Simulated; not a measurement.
## YWClO4 (C2/m): Cl_i (6-fold void), q = +1

Wanted: the geometry of Cl_i (6-fold void) at charge +1 in YWClO4 (C2/m), and the states that it brings. We take a cell of 56 host atoms with 1 Cl put in.

Calculated with an electronic-structure code; plane-wave PAW DFT, PBEsol and r2SCAN; relaxation and single points of a defect supercell at fixed charge in a uniform background.

### Step 1. The structure

The cell holds 57 atoms: 8 Y, 8 W, 9 Cl and 32 O. Cell: a = 9.953 Å, b = 10.405 Å, c = 12.530 Å, α = 50.4°, β = 75.5°, γ = 75.9°. It derives from YWClO4 (space group C2/m). Nearest the centre at fractional (0.383, 0.613, 0.876): Cl57 at 0.00 Å, O56 at 2.58 Å, Cl18 at 2.59 Å, Cl22 at 2.59 Å, O29 at 2.65 Å, O28 at 2.68 Å, O49 at 2.75 Å, W16 at 2.94 Å. The cell carries charge +1.

As a file:

```xyz
57
Lattice="-2.0590 7.2495 6.5019 8.1611 0.0000 6.4543 10.2201 7.2495 -0.0476" Properties=species:S:1:pos:R:3 pbc="T T T"
Y     7.1541    3.6247    2.4806
Y    12.2642    7.2495    2.4568
Y    10.2052    7.2495    8.9587
Y    15.3152   10.8742    8.9349
Y     1.0070    3.6247    3.9737
Y     6.1170    7.2495    3.9499
Y     4.0580    7.2495   10.4518
Y     9.1681   10.8742   10.4280
W     4.9354    3.6247    4.9435
W    10.0455    7.2495    4.9197
W     7.9865    7.2495   11.4216
W    13.0965   10.8742   11.3978
W     3.2257    3.6247    1.5107
W     8.3357    7.2495    1.4869
W     6.2767    7.2495    7.9888
W    11.3868   10.8742    7.9650
Cl    7.7050    3.6247    8.1773
Cl   12.8150    7.2495    8.1535
Cl    2.5949    7.2495    8.2011
Cl    7.7050   10.8742    8.1773
Cl    8.6172    3.6247    4.7313
Cl   13.7273    7.2495    4.7075
Cl    3.5072    7.2495    4.7551
Cl    8.6172   10.8742    4.7313
O     4.9336    3.6247    1.9818
O    10.0436    7.2495    1.9580
O     7.9847    7.2495    8.4599
O    13.0947   10.8742    8.4361
O     3.2275    3.6247    4.4725
O     8.3375    7.2495    4.4487
O     6.2785    7.2495   10.9506
O    11.3886   10.8742   10.9268
O     2.3377    2.2357    2.2216
O     7.4478    5.8605    2.1978
O     5.3888    5.8605    8.6997
O    10.4988    9.4852    8.6759
O     5.8234    5.0138    4.2326
O    10.9334    8.6385    4.2088
O     8.8744    8.6385   10.7107
O    13.9845   12.2633   10.6869
O     5.8234    2.2357    4.2326
O    10.9334    5.8605    4.2088
O     0.7133    5.8605    4.2564
O     5.8234    9.4852    4.2326
O    10.4988    5.0138    8.6759
O    15.6089    8.6385    8.6521
O     5.3888    8.6385    8.6997
O    10.4988   12.2633    8.6759
O     5.0524    3.6247    6.6967
O    10.1625    7.2495    6.6729
O    -0.0576    7.2495    6.7205
O     5.0524   10.8742    6.6967
O    11.2698    3.6247    6.2119
O    16.3798    7.2495    6.1881
O     6.1597    7.2495    6.2357
O    11.2698   10.8742    6.2119
Cl   13.1647    9.1285    6.4048
```

The host's dielectric constants go in as inputs: principal values (3.38, 3.65, 3.81) for the electrons alone, principal values (8.78, 8.84, 9.64) with the ions, computed on the host (DFPT, PBEsol).

The cell's shortest repeat is 10.0 Å.

### Step 2. Relaxation, PBEsol

Each atom starts 0.05 Å or so off its site in a random direction. Forces are taken at one point at (¼, ¼, ¼). The cell holds 1 electron fewer than the neutral one, with a uniform background that keeps it neutral on the whole.

Input file qp1.relax/input.yaml:

```yaml
crystal:
  lattice:
    - [-2.05898538, 7.24948739, 6.50188283]
    - [8.16109766, 0.0, 6.45428164]
    - [10.22008304, 7.24948739, -0.04760119]
  atoms:
    - { symbol: "Y", position: [0.05459901, 0.33261389, 0.44540099] }
    - { symbol: "Y", position: [0.05459901, 0.33261389, 0.94540099] }
    - { symbol: "Y", position: [0.55459901, 0.83261389, 0.44540099] }
    - { symbol: "Y", position: [0.55459901, 0.83261389, 0.94540099] }
    - { symbol: "Y", position: [0.44540099, 0.16738611, 0.05459901] }
    - { symbol: "Y", position: [0.44540099, 0.16738611, 0.55459901] }
    - { symbol: "Y", position: [0.94540099, 0.66738611, 0.05459901] }
    - { symbol: "Y", position: [0.94540099, 0.66738611, 0.55459901] }
    - { symbol: W, position: [0.31397809, 0.45100973, 0.18602191] }
    - { symbol: W, position: [0.31397809, 0.45100973, 0.68602191] }
    - { symbol: W, position: [0.81397809, 0.95100973, 0.18602191] }
    - { symbol: W, position: [0.81397809, 0.95100973, 0.68602191] }
    - { symbol: W, position: [0.18602191, 0.04899027, 0.31397809] }
    - { symbol: W, position: [0.18602191, 0.04899027, 0.81397809] }
    - { symbol: W, position: [0.68602191, 0.54899027, 0.31397809] }
    - { symbol: W, position: [0.68602191, 0.54899027, 0.81397809] }
    - { symbol: Cl, position: [0.37814622, 0.88691767, 0.12185378] }
    - { symbol: Cl, position: [0.37814622, 0.88691767, 0.62185378] }
    - { symbol: Cl, position: [0.87814622, 0.38691767, 0.12185378] }
    - { symbol: Cl, position: [0.87814622, 0.38691767, 0.62185378] }
    - { symbol: Cl, position: [0.12185378, 0.61308233, 0.37814622] }
    - { symbol: Cl, position: [0.12185378, 0.61308233, 0.87814622] }
    - { symbol: Cl, position: [0.62185378, 0.11308233, 0.37814622] }
    - { symbol: Cl, position: [0.62185378, 0.11308233, 0.87814622] }
    - { symbol: O, position: [0.13192193, 0.17686858, 0.36807807] }
    - { symbol: O, position: [0.13192193, 0.17686858, 0.86807807] }
    - { symbol: O, position: [0.63192193, 0.67686858, 0.36807807] }
    - { symbol: O, position: [0.63192193, 0.67686858, 0.86807807] }
    - { symbol: O, position: [0.36807807, 0.32313142, 0.13192193] }
    - { symbol: O, position: [0.36807807, 0.32313142, 0.63192193] }
    - { symbol: O, position: [0.86807807, 0.82313142, 0.13192193] }
    - { symbol: O, position: [0.86807807, 0.82313142, 0.63192193] }
    - { symbol: O, position: [0.17712709, 0.16674738, 0.13126949] }
    - { symbol: O, position: [0.17712709, 0.16674738, 0.63126949] }
    - { symbol: O, position: [0.67712709, 0.66674738, 0.13126949] }
    - { symbol: O, position: [0.67712709, 0.66674738, 0.63126949] }
    - { symbol: O, position: [0.32287291, 0.33325262, 0.36873051] }
    - { symbol: O, position: [0.32287291, 0.33325262, 0.86873051] }
    - { symbol: O, position: [0.82287291, 0.83325262, 0.36873051] }
    - { symbol: O, position: [0.82287291, 0.83325262, 0.86873051] }
    - { symbol: O, position: [0.13126949, 0.52485604, 0.17712709] }
    - { symbol: O, position: [0.13126949, 0.52485604, 0.67712709] }
    - { symbol: O, position: [0.63126949, 0.02485604, 0.17712709] }
    - { symbol: O, position: [0.63126949, 0.02485604, 0.67712709] }
    - { symbol: O, position: [0.36873051, 0.97514396, 0.32287291] }
    - { symbol: O, position: [0.36873051, 0.97514396, 0.82287291] }
    - { symbol: O, position: [0.86873051, 0.47514396, 0.32287291] }
    - { symbol: O, position: [0.86873051, 0.47514396, 0.82287291] }
    - { symbol: O, position: [0.41610313, 0.61900299, 0.08389687] }
    - { symbol: O, position: [0.41610313, 0.61900299, 0.58389687] }
    - { symbol: O, position: [0.91610313, 0.11900299, 0.08389687] }
    - { symbol: O, position: [0.91610313, 0.11900299, 0.58389687] }
    - { symbol: O, position: [0.08389687, 0.88099701, 0.41610313] }
    - { symbol: O, position: [0.08389687, 0.88099701, 0.91610313] }
    - { symbol: O, position: [0.58389687, 0.38099701, 0.41610313] }
    - { symbol: O, position: [0.58389687, 0.38099701, 0.91610313] }
  supercell: [1, 1, 1]
  defects:
    - { interstitial: { symbol: Cl, position: [0.383192, 0.61277, 0.876004] } }
total_charge: 1
basis:
  ecutwfc: 420
  xc_grid: 2
hamiltonian:
  xc: pbesol
  pseudopotentials: { kind: paw, paw: { folder: soft_1 }, xc_functional: pbe }
kpoints:
  mp_grid: { grid: [1, 1, 1], shift: [0.25, 0.25, 0.25] }
scf:
  occupations: { method: fixed }
  max_iter: 80
output:
  forces: true
  charged_corrections:
    epsilon: [[3.76, 0.0, 0.07], [0.0, 3.38, 0.0], [0.07, 0.0, 3.7]]
    static_epsilon: [[9.63, 0.0, -0.08], [0.0, 8.78, 0.0], [-0.08, 0.0, 8.85]]
relax:
  f_tol: 0.02
  max_steps: 80
  random_displacement: { amplitude: 0.05, seed: 667 }
checkpoint:
  write: "../qp1.relax.run"
  compress: false
  write_wavefunctions: true
  write_every: 100000
```

Run with:

```
$ dft run input.yaml --threads 4 --pin off --max-ram 7536MiB --backend cpu --events-out ev --progress --plain --runs-dir out
```

Numbers of over 12 decimals in the logs are rounded to 6 here.

What it wrote:

```text
[... repeated set-up lines and file paths are left out, and long positions are rounded to six places ...]
Engine: dft, aarch64-unknown-linux-gnu
Pseudopotentials: kind: paw
Pseudopotential: Y, paw, valence charge 11, recommended cutoff 420 eV (normal), soft_1/Y.paw
Pseudopotential: W, paw, valence charge 14, recommended cutoff 420 eV (normal), soft_1/W.paw
Pseudopotential: Cl, paw, valence charge 7, recommended cutoff 420 eV (normal), soft_1/Cl.paw
Pseudopotential: O, paw, valence charge 6, recommended cutoff 420 eV (normal), soft_1/O.paw
Functional definition: PBEsol
  exchange = pbesol_x
  correlation = pbesol_c
Crystal: 57 atoms, lattice volume = 962.033 Å³
Basis set: ecut = 420 eV, 18833 PW (Γ), exchange–correlation on 144×144×180 points (8 copies of the dense FFT grid, shifted against one another)
Bands: 284, of which v1, the nominal top of the filled ones, is band 227 counted from 1 (226 counted from 0)
Symmetry: 1 space group operations
k-points: 1
Non-local potential: Y, projectors of the file, l = 0: 3, l = 1: 2, l = 2: 2, l = 3: 1
Non-local potential: W, projectors of the file, l = 0: 3, l = 1: 2, l = 2: 2, l = 3: 1
Non-local potential: Cl, projectors of the file, l = 0: 2, l = 1: 2, l = 2: 1
Non-local potential: O, projectors of the file, l = 0: 2, l = 1: 2, l = 2: 1
PAW form: soft (Blöchl's): semilocal exchange-correlation on the pseudo side does not see the compensation charge
PAW frozen core: Y, regenerated for the run's functional, and the local potential with it (the file was generated under x = pbe(κ = 0.804, μ = 0.219515), c = pbe(β = 0.066725))
PAW frozen core: W, regenerated for the run's functional, and the local potential with it (the file was generated under x = pbe(κ = 0.804, μ = 0.219515), c = pbe(β = 0.066725))
PAW frozen core: Cl, regenerated for the run's functional, and the local potential with it (the file was generated under x = pbe(κ = 0.804, μ = 0.219515), c = pbe(β = 0.066725))
PAW frozen core: O, regenerated for the run's functional, and the local potential with it (the file was generated under x = pbe(κ = 0.804, μ = 0.219515), c = pbe(β = 0.066725))
PAW one-centre angular grid: Y, 590 points (default); XC on 64 Gauss nodes
PAW one-centre angular grid: W, 590 points (default); XC on 64 Gauss nodes
PAW one-centre angular grid: Cl, 110 points (default); XC on 64 Gauss nodes
PAW one-centre angular grid: O, 110 points (default); XC on 64 Gauss nodes
Initial density: superposition of atomic densities (chi_scale 0.1, normalization cell, long waves kept (reshape's long-wave potential 0.10 eV rms))
Initial wavefunctions: pseudopotential atomic-orbital guess
Functional: x = pbesol(κ = 0.804, μ = 0.123457), c = pbesol(β = 0.046)
SCF iter   1: F=—  HF=-140015.258790 eV  |F-HF|=—  |Δ(HF+E_count)|=         —  Δρ=8.40e-2  dr2=1.35e2  ethr=3.10e-3  ⟨swp⟩=5.0  Hψ=832  notcnv=0  defer=53
preconditioner: auto → Resta (q_TF=auto, 2.407 Å⁻¹)  ε∞=4.7  [insulator: Δε(μ)=0.313 eV  Ē_g=11.169 eV  n_scr=224 (ndim 8)  ℏωp=21.6 eV  f_vac=0.054  ε∞_Penn≈4.7]
SCF iter   2: F=—  HF=-139988.389452 eV  |F-HF|=—  |Δ(HF+E_count)|=    2.69e1  Δρ=4.39e-2  dr2=1.78e1  ethr=3.10e-3  ⟨swp⟩=4.0  Hψ=726  notcnv=0  defer=51
SCF iter   3: F=—  HF=-139985.690248 eV  |F-HF|=—  |Δ(HF+E_count)|=    2.70e0  Δρ=2.41e-2  dr2=9.15e0  ethr=3.10e-3  ⟨swp⟩=2.0  Hψ=432  notcnv=0  defer=50
SCF iter   4: F=—  HF=-139984.531656 eV  |F-HF|=—  |Δ(HF+E_count)|=    1.16e0  Δρ=1.74e-2  dr2=4.34e0  ethr=2.01e-3  ⟨swp⟩=3.0  Hψ=449  notcnv=0  defer=50
SCF iter   5: F=—  HF=-139983.981350 eV  |F-HF|=—  |Δ(HF+E_count)|=   5.50e-1  Δρ=8.77e-3  dr2=7.22e-1  ethr=9.55e-4  ⟨swp⟩=2.0  Hψ=366  notcnv=0  defer=55
SCF iter   6: F=—  HF=-139983.999696 eV  |F-HF|=—  |Δ(HF+E_count)|=   1.83e-2  Δρ=1.35e-2  dr2=2.06e0  ethr=1.59e-4  ⟨swp⟩=3.0  Hψ=368  notcnv=0  defer=55  recentre
SCF iter   7: F=—  HF=-139983.994132 eV  |F-HF|=—  |Δ(HF+E_count)|=   5.56e-3  Δρ=8.84e-3  dr2=1.17e0  ethr=1.59e-4  ⟨swp⟩=3.0  Hψ=368  notcnv=0  defer=55
SCF iter   8: F=—  HF=-139983.973810 eV  |F-HF|=—  |Δ(HF+E_count)|=   2.03e-2  Δρ=7.46e-3  dr2=7.38e-1  ethr=1.59e-4  ⟨swp⟩=2.0  Hψ=236  notcnv=0  defer=53
SCF iter   9: F=—  HF=-139983.956543 eV  |F-HF|=—  |Δ(HF+E_count)|=   1.73e-2  Δρ=2.16e-3  dr2=3.94e-2  ethr=1.59e-4  ⟨swp⟩=1.0  Hψ=303  notcnv=0  defer=51
SCF iter  10: F=—  HF=-139983.966500 eV  |F-HF|=—  |Δ(HF+E_count)|=   9.96e-3  Δρ=3.05e-3  dr2=9.17e-2  ethr=8.68e-6  ⟨swp⟩=3.0  Hψ=368  notcnv=0  defer=55
SCF iter  11: F=—  HF=-139983.967886 eV  |F-HF|=—  |Δ(HF+E_count)|=   1.39e-3  Δρ=2.61e-3  dr2=7.76e-2  ethr=8.68e-6  ⟨swp⟩=2.0  Hψ=236  notcnv=0  defer=52
SCF iter  12: F=—  HF=-139983.968331 eV  |F-HF|=—  |Δ(HF+E_count)|=   4.45e-4  Δρ=1.09e-3  dr2=1.40e-2  ethr=8.68e-6  ⟨swp⟩=2.0  Hψ=235  notcnv=0  defer=52
SCF iter  13: F=—  HF=-139983.968210 eV  |F-HF|=—  |Δ(HF+E_count)|=   1.21e-4  Δρ=2.85e-4  dr2=9.03e-4  ethr=3.08e-6  ⟨swp⟩=1.0  Hψ=234  notcnv=0  defer=50
SCF iter  14: F=—  HF=-139983.969289 eV  |F-HF|=—  |Δ(HF+E_count)|=   1.08e-3  Δρ=1.33e-4  dr2=2.20e-4  ethr=1.99e-7  ⟨swp⟩=2.0  Hψ=312  notcnv=0  defer=50
SCF iter  15: F=—  HF=-139983.969314 eV  |F-HF|=—  |Δ(HF+E_count)|=   2.58e-5  Δρ=1.54e-4  dr2=2.92e-4  ethr=4.84e-8  ⟨swp⟩=2.0  Hψ=348  notcnv=0  defer=50
[...]
relax step  18: F+E_penalty+E_count = -139986.42220613 eV  Δ(F+E_penalty+E_count) = -1.250e-3 eV  max|allowed force component| = 4.012e-2 eV/Å  Δτ_max = 0.0836 Å  (8 SCF iters, dr2 threshold 5.43e-7 eV, accepted)
relax step  19: F+E_penalty+E_count = -139986.42398015 eV  Δ(F+E_penalty+E_count) = -1.774e-3 eV  max|allowed force component| = 7.803e-2 eV/Å  Δτ_max = 0.1017 Å  (8 SCF iters, dr2 threshold 1.61e-6 eV, accepted)
relax step  20: F+E_penalty+E_count = -139986.42547336 eV  Δ(F+E_penalty+E_count) = -1.493e-3 eV  max|allowed force component| = 2.133e-1 eV/Å  Δτ_max = 0.1743 Å  (8 SCF iters, dr2 threshold 6.09e-6 eV, accepted)
relax step  21: F+E_penalty+E_count = -139986.43297667 eV  Δ(F+E_penalty+E_count) = -7.503e-3 eV  max|allowed force component| = 3.013e-1 eV/Å  Δτ_max = 0.1563 Å  (6 SCF iters, dr2 threshold 4.55e-5 eV, accepted)
relax step  22: F+E_penalty+E_count = -139986.45554729 eV  Δ(F+E_penalty+E_count) = -2.257e-2 eV  max|allowed force component| = 2.767e-1 eV/Å  Δτ_max = 0.1986 Å  (6 SCF iters, dr2 threshold 9.08e-5 eV, accepted)
relax step  23: F+E_penalty+E_count = -139986.46049493 eV  Δ(F+E_penalty+E_count) = -4.948e-3 eV  max|allowed force component| = 2.515e-1 eV/Å  Δτ_max = 0.1412 Å  (6 SCF iters, dr2 threshold 6.46e-5 eV, accepted)
relax step  24: F+E_penalty+E_count = -139986.47373333 eV  Δ(F+E_penalty+E_count) = -1.324e-2 eV  max|allowed force component| = 3.077e-1 eV/Å  Δτ_max = 0.0563 Å  (6 SCF iters, dr2 threshold 5.23e-5 eV, accepted)
relax step  25: F+E_penalty+E_count = -139986.48338359 eV  Δ(F+E_penalty+E_count) = -9.650e-3 eV  max|allowed force component| = 7.407e-2 eV/Å  Δτ_max = 0.0380 Å  (5 SCF iters, dr2 threshold 7.82e-5 eV, accepted)
relax step  26: F+E_penalty+E_count = -139986.48525105 eV  Δ(F+E_penalty+E_count) = -1.867e-3 eV  max|allowed force component| = 2.334e-2 eV/Å  Δτ_max = 0.0155 Å  (7 SCF iters, accepted)
[...]
relax step  27: F+E_penalty+E_count = -139986.48625482 eV  Δ(F+E_penalty+E_count) = -1.004e-3 eV  max|allowed force component| = 1.767e-2 eV/Å  Δτ_max = 0.0140 Å  (8 SCF iters, accepted)
NSCF: frozen V_eff on 1 k-points
the band table was solved once a step of the walk had ended and its energy, with any forces and stress, was formed, with the checks that follow a solve (1282 applications of the Hamiltonian). They found nothing against the state; [...]
SCF converged after 8 iterations
Free energy (F): -139986.486255 eV
Harris-Foulkes:  -139986.486255 eV  (|F-HF|=4.89e-9)
Internal energy: -139986.486255 eV  (E = F + TS)
E sigma→0 (E₀):  -139986.486255 eV
Fermi energy:    5.398083 eV
--- Per-component energies (eV) ---
  E_band       = -4237.068697
  E_kinetic    = 12590.532060
  E_local      = -34722.790465  (includes V_loc(G=0)·N_el)
  E_nonlocal   = 2010.442388
  E_hartree    = 13156.245983
  E_xc         = -6734.265773
  E_vxc        = -7391.794195  (∫ρ·V_xc dr)
  E_paw        = -100510.205727  (= ΣΔE_a)
  E_vpaw       = -3035.979043  (= ΣTr[D̂ρ^β])
  E_aug_tail   = 0.027343  (compensation charges beyond the density's cutoff)
  E_ewald      = -25781.272215
  E_core_change = 4.800152  (= ΣΔE_core)
  E_smearing   = -0.000000  (= −TS)
  E_closure    = 0.000000  (closes the sum)
  E_deformation_potential = 13.771290  (in the stress; not in F)
  Σ components = -139986.486255   (vs F -139986.486255, Δ=0.00e0)
--- Forces (eV/Å), atoms counted from 1 ---
  atom   1  Y      0.00189506     0.00232104     0.00317027
  atom   2  Y      0.00435124    -0.00811087    -0.00727233
  [... 6 atoms left out ...]
  atom   9  W      0.00081206    -0.00686029    -0.00253761
  [... 6 atoms left out ...]
  atom  16  W     -0.00054187    -0.00348072     0.00181187
  [... 1 atom left out ...]
  atom  18  Cl    -0.00341904     0.00887852    -0.00449227
  [... 3 atoms left out ...]
  atom  22  Cl     0.00165018    -0.00354594     0.00489241
  [... 5 atoms left out ...]
  atom  28  O     -0.00144357    -0.00286453     0.00111160
  atom  29  O     -0.00801680    -0.00104471    -0.00011451
  [... 8 atoms left out ...]
  atom  38  O     -0.01158945    -0.00446081     0.00438941
  [... 10 atoms left out ...]
  atom  49  O      0.00176989     0.00013749    -0.00269330
  [... 6 atoms left out ...]
  atom  56  O     -0.00005475     0.00373136    -0.00482384
  atom  57  Cl     0.00305938    -0.00698631     0.00452183
  max |Σ_I F_I| component: 4.41e-5 eV/Å
--- Charged-cell corrections in eV (Makov–Payne, q = +1.000 e, ε = [[9.630, 0.000, -0.080], [0.000, 8.780, 0.000], [-0.080, 0.000, 8.850]]) ---
  F (periodic)     = -139986.486255  (uncorrected; the corrections below are reported, never added to it)
  E_corr1          = +0.229923  (monopole, q²α_M/2ε̄L, of the cell on which ε is isotropic)
  F Makov-Payne    = -139986.256331  (F + E_corr1; no measured alignment; for a localised charge, not one spread in a band: unchecked)
  no potential alignment in this run, which stands beside a crystal: run the host's input off dft write-host-input, and read the two finished runs by dft place-levels (neither reads a slab, a wire or a sheet, whose cell leaves a vacuum)
--- Band table (eV) ---
  k-point 0: bands = ["-68.8169", "-68.8061", "-68.8055", "-68.8021", [... 276 left out ...] "11.9719", "12.0029", "12.0793", "12.1275"]
--- Relaxed structure (27 steps of the walk, 27 accepted, 0 SCFs on fresh bases) ---
  F+E_penalty+E_count = -139986.48625482 eV   max|allowed force component| = 1.767e-2 eV/Å
  atoms:
    - { symbol: Y, position: [0.056348, 0.330389, 0.448067] }
    - { symbol: Y, position: [0.053521, 0.330419, 0.952638] }
    [... 6 atoms left out ...]
    - { symbol: W, position: [0.317572, 0.445297, 0.190601] }
    [... 6 atoms left out ...]
    - { symbol: W, position: [0.688753, 0.542887, 0.814437] }
    [... 1 atom left out ...]
    - { symbol: Cl, position: [0.273007, 0.926592, 0.593208] }
    [... 3 atoms left out ...]
    - { symbol: Cl, position: [0.122994, 0.607255, 0.884405] }
    [... 5 atoms left out ...]
    - { symbol: O, position: [0.623429, 0.676070, 0.864705] }
    - { symbol: O, position: [0.374973, 0.313240, 0.140550] }
    [... 8 atoms left out ...]
    - { symbol: O, position: [0.324559, 0.331953, 0.873190] }
    [... 10 atoms left out ...]
    - { symbol: O, position: [0.416003, 0.617219, 0.084501] }
    [... 6 atoms left out ...]
    - { symbol: O, position: [0.589129, 0.373119, 0.917525] }
    - { symbol: Cl, position: [0.413985, 0.783965, 0.735299] }
```

The job ended after 6 min (4 threads of Arm Neoverse V1, shared host; peak memory 1.9 GiB).

Relaxation path (22 of 27):

```csv
step,energy less that of the first step (eV),largest force component (eV/Å)
1,0.0000,3.7822
2,-1.4073,0.7987
3,-1.5144,0.3256
5,-1.9186,1.0402
6,-1.9976,2.1950
7,-2.2530,0.6638
8,-2.3906,0.3547
10,-2.4104,0.2846
11,-2.4418,0.1407
12,-2.4438,0.0857
13,-2.4478,0.0604
15,-2.4502,0.0184
16,-2.4508,0.0208
17,-2.4516,0.0233
18,-2.4529,0.0401
20,-2.4562,0.2133
21,-2.4637,0.3013
22,-2.4862,0.2767
23,-2.4912,0.2515
25,-2.5141,0.0741
26,-2.5159,0.0233
27,-2.5169,0.0177
```

The atoms that moved most (Å, from the sites as typed, ahead of the random displacement, the mean shift of all atoms taken out):

```csv
atom,dx,dy,dz,length
Cl57,-0.106,-0.802,1.312,1.541
Cl18,0.246,-0.975,-0.426,1.092
Cl23,0.101,0.045,-0.355,0.372
O50,0.207,0.051,0.054,0.220
Y3,-0.198,0.039,-0.038,0.205
O25,-0.026,0.190,-0.063,0.202
O30,0.070,0.028,0.184,0.199
Y6,0.164,0.032,0.031,0.170
```

The largest force component ends at 0.0177 eV/Å, within the tolerance of 0.02 eV/Å. The energy fell by 2.52 eV, counted from the randomly displaced start.

Neighbours of Cl57 at the end:

```csv
atom,distance (Å)
Cl18,2.052
O28,2.543
O46,2.892
O50,3.044
O36,3.067
W16,3.100
Y6,3.224
Cl22,3.280
O44,3.332
```

Among the atoms that came to bonding distance: Cl18–Cl57 2.05 Å (from 2.59).

(Part 1 of 2 ends here.)

[Logs are printed without paths, hosts, clocks, repeated set-up lines and the standing remarks that a program may print on its own settings, such as how far it seeks lower states.]

[Hosts, paths, dates, database ids (printed as entryN), source tags and the programs' standing remarks are cut or masked in the printed files.]

[A defect's name tells the site on which it was built; relaxed atoms can leave that site.]

[For some hosts the program warned that the k-mesh of the response run may be too coarse for force constants and the static dielectric constant; such warnings are not shown here.]
